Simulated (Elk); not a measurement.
## E(M) of MnRh

How stiff is the moment of MnRh, and are there other minima?

Program: Elk 11.2.3 (patched build). Level of theory: LDA (Perdew-Wang); all-electron APW+lo, Dirac cores, scalar-relativistic bands. Results are calculated unless marked as measured.

## 1. Starting point

Symmetry: P4/mmm, No. 123, tetragonal system. The conventional cell has a = 2.779 Å, b = 2.779 Å, c = 3.560 Å, α = 90.00°, β = 90.00°, γ = 90.00°. Nearest to Mn lie 8 Rh at 2.65 Å and 4 Mn at 2.78 Å. Nearest to Rh lie 8 Mn at 2.65 Å and 4 Rh at 2.78 Å. Farther neighbours are not listed.

The settings of this session are not all sound (see the inputs), so it shows what such settings give, not the properties of the crystal.

## 2. The free run

The free run shows where the moment settles by itself and gives the state from which the held runs start.

Moments are seeded by fields in the spheres (the last three columns under atoms), set against the wanted direction and reduced each loop.

Contents of elk.in:

```
tasks
  0

xctype
  3

rgkmax
  7.0

nempty
  14

swidth
  0.003

reducebf
  0.5

epsengy
  1e-05

maxscl
  120

lmaxi
  2

mixtype
  3

mixsdb
  8

spinpol
  .true.

sppath
  './'

avec
  5.25141595829 0.00000000000 0.00000000000
  0.00000000000 5.25141595829 0.00000000000
  0.00000000000 0.00000000000 6.72742500367

atoms
  2
  'Mn.in'
  1
  0.0000000000 0.0000000000 0.0000000000   0.000000 0.000000 -0.105000
  'Rh.in'
  1
  0.5000000000 0.5000000000 0.5000000000   0.000000 0.000000 0.000000

ngridk
  4 4 4
```

On the command line:

```sh
> OMP_NUM_THREADS=2 elk
```

Numbers of over 12 decimals in the logs are rounded to 6 here.

Output:

```text
┌─────────────────────────┐
│ Elk code version 11.2.3 │
└─────────────────────────┘

All units are atomic (Hartree, Bohr, etc.)

┌─────────────────────────────────────────────────┐
│ Ground-state run starting from atomic densities │
└─────────────────────────────────────────────────┘

Lattice vectors :
   5.251415958       0.000000000       0.000000000
   0.000000000       5.251415958       0.000000000
   0.000000000       0.000000000       6.727425004

Reciprocal lattice vectors :
   1.196474505       0.000000000       0.000000000
   0.000000000       1.196474505       0.000000000
   0.000000000       0.000000000      0.9339658642

Unit cell volume      :    185.5246856
Brillouin zone volume :    1.337019991

Muffin-tin inner radius fraction :   0.1000000000E-01

Nuclei treated as point charges

Species : 1 (Mn)
 parameters loaded from : Mn.in
 name : manganese
 nuclear charge    :   -25.00000000
 electronic charge :    25.00000000
 atomic mass :    100145.9370
 muffin-tin radius :    2.380950730
 number of radial points in muffin-tin :    497
 inner part over the whole radius :   0.9821514111E-02
 number on inner part of muffin-tin    :    350
 approximate nuclear radius :   0.7074591925E-04
 number of mesh points to nuclear radius :    166
 atomic positions (lattice), magnetic fields (Cartesian) :
  1 :   0.00000000  0.00000000  0.00000000    0.00000000  0.00000000 -0.10500000

Species : 2 (Rh)
 parameters loaded from : Rh.in
 name : rhodium
 nuclear charge    :   -45.00000000
 electronic charge :    45.00000000
 atomic mass :    187585.2511
 muffin-tin radius :    2.579363290
 number of radial points in muffin-tin :    597
 inner part over the whole radius :   0.9954539932E-02
 number on inner part of muffin-tin    :    425
 approximate nuclear radius :   0.8524867730E-04
 number of mesh points to nuclear radius :    212
 atomic positions (lattice), magnetic fields (Cartesian) :
  1 :   0.50000000  0.50000000  0.50000000    0.00000000  0.00000000  0.00000000

Total number of atoms per unit cell :    2
Total muffin-tin volume :    128.4209142
 ratio of muffin-tin to unit cell volume :   0.6922039181

Spin treatment :
 spin-polarised
 global magnetic field (Cartesian) :    0.000000000       0.000000000       0.000000000
 collinear magnetisation in z-direction

Number of Bravais lattice symmetries :   16
Number of crystal symmetries         :   16
Crystal has inversion symmetry
Real symmetric eigensolver will be used

k-point grid :      4     4     4
k-point offset :    0.000000000       0.000000000       0.000000000
k-point set is reduced with full crystal symmetry group
Total number of k-points :       18

Muffin-tin radius times maximum |G+k| :    7.000000000
 using average radius
Maximum |G+k| for APW functions       :    2.822401958
Maximum (1/2)|G+k|²                   :    3.982976405
Maximum |G| for potential and density :    12.00000000
Constant for pseudocharge density :    8
 order of it for each species :   15  15
 order of it for pair densities of each species (exact exchange by exxq0 0: 15) :    9  11
Radial integration step length :    1

G-vector grid sizes :     21    21    27
Number of G-vectors :     5389

Maximum angular momentum used for
 APW functions            :    8
 outer part of muffin-tin :    6
 inner part of muffin-tin :    2

Total nuclear charge    :   -70.00000000
Total core charge       :    38.00000000
Total valence charge    :    32.00000000
Total excess charge     :    0.000000000
Total electronic charge :    70.00000000

Effective Wigner radius, rₛ :   0.8584961495

Number of empty states         :     28
Total number of valence states :     90
Total number of core states    :     38

Third-order local-orbitals added for an l without core states : T
Total number of local-orbitals :     41

Exchange-correlation functional :      3     0     0
 Perdew-Wang/Ceperley-Alder, Phys. Rev. B 45, 13244 (1992)
 gradient requirement :    0
 local density approximation (LDA)

Smearing type :    3
 Fermi-Dirac
Smearing width :   0.3000000000E-02
Effective electronic temperature (K) :    947.3250744

Mixing type :    3
 Broyden mixing, J. Phys. A: Math. Gen. 17, L317 (1984)

Kohn-Sham potential initialised from atomic data

┌──────────────────────────────┐
│ Self-consistent loop started │
└──────────────────────────────┘

┌─────────────────┐
│ Loop number : 1 │
└─────────────────┘

Energies :
 Fermi                       :     0.200464
 sum of occupied eigenvalues :     -3530.7709530606
 electron kinetic            :      6143.1974111167
 core electron kinetic       :      5879.7517428066
 Coulomb                     :     -11895.945890387
 Coulomb potential           :     -9443.1480977810
 nuclear-nuclear             :     -815.09414683917
 electron-nuclear            :     -12746.908121193
 Hartree                     :      1666.0563776454
 Madelung                    :     -7174.3718414961
 xc potential                :     -230.72019120484
 xc effective B-field        :    -0.82547411211232E-01
 external B-field            :      0.000000
 exchange                    :     -177.66467882098
 correlation                 :     -6.350649
 electron entropic           :    -0.19918300264435E-02
 total energy                :     -5936.7657985634
 (external B-field energy excluded from total)

Density of states at Fermi energy :    64.83056686
 (states/Hartree/unit cell)

Estimated indirect band gap :   0.1687740660E-02
 from k-point 2 to k-point 9
Estimated direct band gap   :   0.7367706664E-02
 at k-point 3

Charges :
 core                        :    38.00000000
 valence                     :    32.00000000
 interstitial                :    2.257161085
 muffin-tins (core leakage)
  species : 1 (Mn)
   atom 1                    :    25.01409307     ( -0.3588391042E-05)
  species : 2 (Rh)
   atom 1                    :    42.72874585     ( -0.5283265267E-05)
 total in muffin-tins        :    67.74283892
 total calculated charge     :    70.00068134
 total charge                :    70.00000000
 error                       :   0.6813432462E-03

Moments :
 interstitial                :  -0.1343357175E-01
 muffin-tins
  species : 1 (Mn)
   atom 1                    :    2.129233831
  species : 2 (Rh)
   atom 1                    :   0.2580757169E-01
 total in muffin-tins        :    2.155041402
 total moment                :    2.141607831

┌─────────────────┐
│ Loop number : 2 │
└─────────────────┘

Energies :
 Fermi                       :     0.201217
 sum of occupied eigenvalues :     -3530.8844323655
 electron kinetic            :      6143.4445094475
 core electron kinetic       :      5879.7717602446
 Coulomb                     :     -11896.395020377
 Coulomb potential           :     -9442.4682535357
 nuclear-nuclear             :     -815.09414683917
 electron-nuclear            :     -12748.545454462
 Hartree                     :      1667.2445809239
 Madelung                    :     -7175.1608936089
 xc potential                :     -231.75684903857
 xc effective B-field        :    -0.89174359437822E-01
 external B-field            :      0.000000
 exchange                    :     -177.65099360883
 correlation                 :     -6.349350
 electron entropic           :    -0.17065449734250E-02
 total energy                :     -5936.9525606749
 (external B-field energy excluded from total)

Density of states at Fermi energy :    53.45955176
 (states/Hartree/unit cell)

Estimated indirect band gap :   0.5621381401E-03
 from k-point 3 to k-point 9
Estimated direct band gap   :   0.9741981717E-02
 at k-point 15

Charges :
 core                        :    38.00000000
 valence                     :    32.00000000
 interstitial                :    2.253203430
 muffin-tins (core leakage)
  species : 1 (Mn)
   atom 1                    :    24.82640106     ( -0.3588390856E-05)
  species : 2 (Rh)
   atom 1                    :    42.92039551     ( -0.5283347495E-05)
 total in muffin-tins        :    67.74679657
 total calculated charge     :    70.00070458
 total charge                :    70.00000000
 error                       :   0.7045764550E-03

Moments :
 interstitial                :  -0.6679635226E-02
 muffin-tins
  species : 1 (Mn)
   atom 1                    :    2.218232518
  species : 2 (Rh)
   atom 1                    :   0.1693077177E-01
 total in muffin-tins        :    2.235163289
 total moment                :    2.228483654

RMS change in Kohn-Sham potential (target) :   0.5202196572     (  0.1000000000E-05)
Absolute change in total energy (target)   :   0.1867621115     (  0.1000000000E-04)

[... loops 3 to 23 left out ...]

┌──────────────────┐
│ Loop number : 24 │
└──────────────────┘

Energies :
 Fermi                       :     0.316962
 sum of occupied eigenvalues :     -3525.8551780889
 electron kinetic            :      6151.7007159529
 core electron kinetic       :      5880.3342712273
 Coulomb                     :     -11904.457717155
 Coulomb potential           :     -9433.0996420699
 nuclear-nuclear             :     -815.09414683917
 electron-nuclear            :     -12774.613496170
 Hartree                     :      1685.2499258547
 Madelung                    :     -7187.9078961196
 xc potential                :     -244.30652687547
 xc effective B-field        :    -0.149726
 external B-field            :      0.000000
 exchange                    :     -178.11554384693
 correlation                 :     -6.355914
 electron entropic           :    -0.26031480979181E-02
 total energy                :     -5937.2310625385
 (external B-field energy excluded from total)

Density of states at Fermi energy :    88.30639988
 (states/Hartree/unit cell)

Estimated indirect band gap :   0.1576778985E-02
 from k-point 9 to k-point 12
Estimated direct band gap   :   0.4516479961E-02
 at k-point 14

Charges :
 core                        :    38.00000000
 valence                     :    32.00000000
 interstitial                :    2.005464301
 muffin-tins (core leakage)
  species : 1 (Mn)
   atom 1                    :    23.84074346     ( -0.3588390886E-05)
  species : 2 (Rh)
   atom 1                    :    44.15379224     ( -0.5284349282E-05)
 total in muffin-tins        :    67.99453570
 total calculated charge     :    70.00068491
 total charge                :    70.00000000
 error                       :   0.6849121040E-03

Moments :
 interstitial                :   0.5973571182E-01
 muffin-tins
  species : 1 (Mn)
   atom 1                    :    2.905579006
  species : 2 (Rh)
   atom 1                    :   0.6713558552E-01
 total in muffin-tins        :    2.972714591
 total moment                :    3.032450303

RMS change in Kohn-Sham potential (target) :   0.5395404544E-06 (  0.1000000000E-05)
Absolute change in total energy (target)   :   0.2601220331E-05 (  0.1000000000E-04)

Convergence targets achieved

┌──────────────────┐
│ Loop number : 25 │
└──────────────────┘

Energies :
 Fermi                       :     0.316962
 sum of occupied eigenvalues :     -3525.8551818680
 electron kinetic            :      6151.7007082262
 core electron kinetic       :      5880.3342662319
 Coulomb                     :     -11904.457716601
 Coulomb potential           :     -9433.0996485044
 nuclear-nuclear             :     -815.09414683917
 electron-nuclear            :     -12774.613488500
 Hartree                     :      1685.2499187373
 Madelung                    :     -7187.9078923493
 xc potential                :     -244.30651641783
 xc effective B-field        :    -0.149725
 external B-field            :      0.000000
 exchange                    :     -178.11554356760
 correlation                 :     -6.355914
 electron entropic           :    -0.26031621605834E-02
 total energy                :     -5937.2310694885
 (external B-field energy excluded from total)

Density of states at Fermi energy :    88.30699320
 (states/Hartree/unit cell)

Estimated indirect band gap :   0.1576938643E-02
 from k-point 9 to k-point 12
Estimated direct band gap   :   0.4516417156E-02
 at k-point 14

Charges :
 core                        :    38.00000000
 valence                     :    32.00000000
 interstitial                :    2.005464359
 muffin-tins (core leakage)
  species : 1 (Mn)
   atom 1                    :    23.84074436     ( -0.3588391042E-05)
  species : 2 (Rh)
   atom 1                    :    44.15379128     ( -0.5284350284E-05)
 total in muffin-tins        :    67.99453564
 total calculated charge     :    70.00068491
 total charge                :    70.00000000
 error                       :   0.6849127676E-03

Moments :
 interstitial                :   0.5973604026E-01
 muffin-tins
  species : 1 (Mn)
   atom 1                    :    2.905574704
  species : 2 (Rh)
   atom 1                    :   0.6713386641E-01
 total in muffin-tins        :    2.972708571
 total moment                :    3.032444611

┌──────────────────────────────┐
│ Self-consistent loop stopped │
└──────────────────────────────┘

Wrote STATE.OUT
```

Wall time 22 s (2 threads of Arm Neoverse V2, shared host); peak memory 0.09 GiB.

This step gave:

| Property | Result |
| --- | --- |
| density of states at the Fermi level | 3.245 states/eV/cell |
| moment between the spheres | 0.05974 μB |
| magnetization | 3.032 μB |
| final state | ferromagnetic |
| largest moment | 2.906 μB |

After 25 cycles the largest moment stands at 2.91 μB.

## 3. Moment fixed at 2.559 μB

Holding the total moment away from its free value maps the energy around and beyond the minimum.

A uniform field is adjusted until the total moment meets the target; the run goes on from the state before.

elk.in, as its differences from that of step 2:

```diff
@@ -1,3 +1,3 @@
 tasks
-  0
+  1
 
@@ -36,2 +36,11 @@
 
+fsmtype
+  1
+
+momfix
+  0.000000 0.000000 2.559000
+
+taufsm
+  0.005
+
 sppath
@@ -48,3 +57,3 @@
   1
-  0.0000000000 0.0000000000 0.0000000000   0.000000 0.000000 -0.105000
+  0.0000000000 0.0000000000 0.0000000000   0.000000 0.000000 -0.000105
   'Rh.in'
```

On the command line:

```sh
> OMP_NUM_THREADS=2 elk
```

Output:

```text
┌─────────────────────────┐
│ Elk code version 11.2.3 │
└─────────────────────────┘

All units are atomic (Hartree, Bohr, etc.)

┌──────────────────────────────────────────┐
│ Ground-state run resuming from STATE.OUT │
└──────────────────────────────────────────┘

Lattice vectors :
   5.251415958       0.000000000       0.000000000
   0.000000000       5.251415958       0.000000000
   0.000000000       0.000000000       6.727425004

Species : 1 (Mn)
 muffin-tin radius :    2.380950730
 atomic positions (lattice), magnetic fields (Cartesian) :
  1 :   0.00000000  0.00000000  0.00000000    0.00000000  0.00000000  0.00000000

Species : 2 (Rh)
 muffin-tin radius :    2.579363290
 atomic positions (lattice), magnetic fields (Cartesian) :
  1 :   0.50000000  0.50000000  0.50000000    0.00000000  0.00000000  0.00000000

Total number of atoms per unit cell :    2
Total muffin-tin volume :    128.4209142
 ratio of muffin-tin to unit cell volume :   0.6922039181

Spin treatment :
 spin-polarised
 global magnetic field (Cartesian) :    0.000000000       0.000000000       0.000000000
 collinear magnetisation in z-direction
 fixed spin moment (FSM) calculation, type :    1
  fixing total moment to (Cartesian) :
     0.000000000       0.000000000       2.559000000

Number of Bravais lattice symmetries :   16
Number of crystal symmetries         :   16
Crystal has inversion symmetry
Real symmetric eigensolver will be used

k-point grid :      4     4     4
k-point offset :    0.000000000       0.000000000       0.000000000
k-point set is reduced with full crystal symmetry group
Total number of k-points :       18

Muffin-tin radius times maximum |G+k| :    7.000000000
 using average radius
Maximum |G+k| for APW functions       :    2.822401958
Maximum (1/2)|G+k|²                   :    3.982976405
Maximum |G| for potential and density :    12.00000000
Constant for pseudocharge density :    8
 order of it for each species :   15  15
 order of it for pair densities of each species (exact exchange by exxq0 0: 15) :    9  11
Radial integration step length :    1

G-vector grid sizes :     21    21    27
Number of G-vectors :     5389

Maximum angular momentum used for
 APW functions            :    8
 outer part of muffin-tin :    6

Number of empty states         :     28
Total number of valence states :     90
Total number of core states    :     38

Third-order local-orbitals added for an l without core states : T
Total number of local-orbitals :     41

Exchange-correlation functional :      3     0     0
 Perdew-Wang/Ceperley-Alder, Phys. Rev. B 45, 13244 (1992)
 gradient requirement :    0
 local density approximation (LDA)

Smearing type :    3
 Fermi-Dirac
Smearing width :   0.3000000000E-02
Effective electronic temperature (K) :    947.3250744

Mixing type :    1
 Adaptive linear mixing

Potential read in from STATE.OUT

┌──────────────────────────────┐
│ Self-consistent loop started │
└──────────────────────────────┘

[... earlier loops left out ...]

┌──────────────────┐
│ Loop number : 66 │
└──────────────────┘

Energies :
 Fermi                       :     0.316066
 sum of occupied eigenvalues :     -3526.0657890097
 electron kinetic            :      6151.6154462404
 core electron kinetic       :      5880.3392076548
 Coulomb                     :     -11904.400930757
 Coulomb potential           :     -9433.2661014420
 nuclear-nuclear             :     -815.09414683917
 electron-nuclear            :     -12774.335100132
 Hartree                     :      1685.0283162143
 Madelung                    :     -7187.7678800358
 xc potential                :     -244.30463523110
 xc effective B-field        :    -0.112147
 external B-field            :      0.000000
 exchange                    :     -178.08348320863
 correlation                 :     -6.358877
 electron entropic           :    -0.29759881131423E-02
 total energy                :     -5937.2308210938
 (external B-field energy excluded from total)

Density of states at Fermi energy :    105.3755752
 (states/Hartree/unit cell)

Estimated indirect band gap :   0.7580776388E-03
 from k-point 15 to k-point 11
Estimated direct band gap   :   0.5236255665E-02
 at k-point 14

Charges :
 core                        :    38.00000000
 valence                     :    32.00000000
 interstitial                :    2.011338859
 muffin-tins (core leakage)
  species : 1 (Mn)
   atom 1                    :    23.84861497     ( -0.3588391250E-05)
  species : 2 (Rh)
   atom 1                    :    44.14004618     ( -0.5284371934E-05)
 total in muffin-tins        :    67.98866114
 total calculated charge     :    70.00072739
 total charge                :    70.00000000
 error                       :   0.7273884593E-03

Moments :
 interstitial                :   0.3760456419E-01
 muffin-tins
  species : 1 (Mn)
   atom 1                    :    2.504971077
  species : 2 (Rh)
   atom 1                    :   0.1643397523E-01
 total in muffin-tins        :    2.521405052
 total moment                :    2.559009616

FSM global effective field   :   0.6443930800E-03

┌──────────────────────────────┐
│ Self-consistent loop stopped │
└──────────────────────────────┘

Wrote STATE.OUT
```

It took 61 s on 2 threads; peak memory 0.09 GiB.

Numbers from this step:

```yaml
magnetization: 2.559 μB
```

It lies 6.76 meV a cell above the free run.

[end of part 1 of 2]

[Logs and program files are shortened in this print: banners, set-up blocks, solver, clock and traceback lines can be left out without a mark of their own.]

[Logs are printed without paths, hosts, clocks, repeated set-up lines and the standing remarks that a program may print on its own settings, such as how far it seeks lower states.]

[Hosts, paths, dates, database ids (printed as entryN), source tags and the programs' standing remarks are cut or masked in the printed files.]

[Where a cell is said to come from a database of computed structures, the database is the Materials Project.]
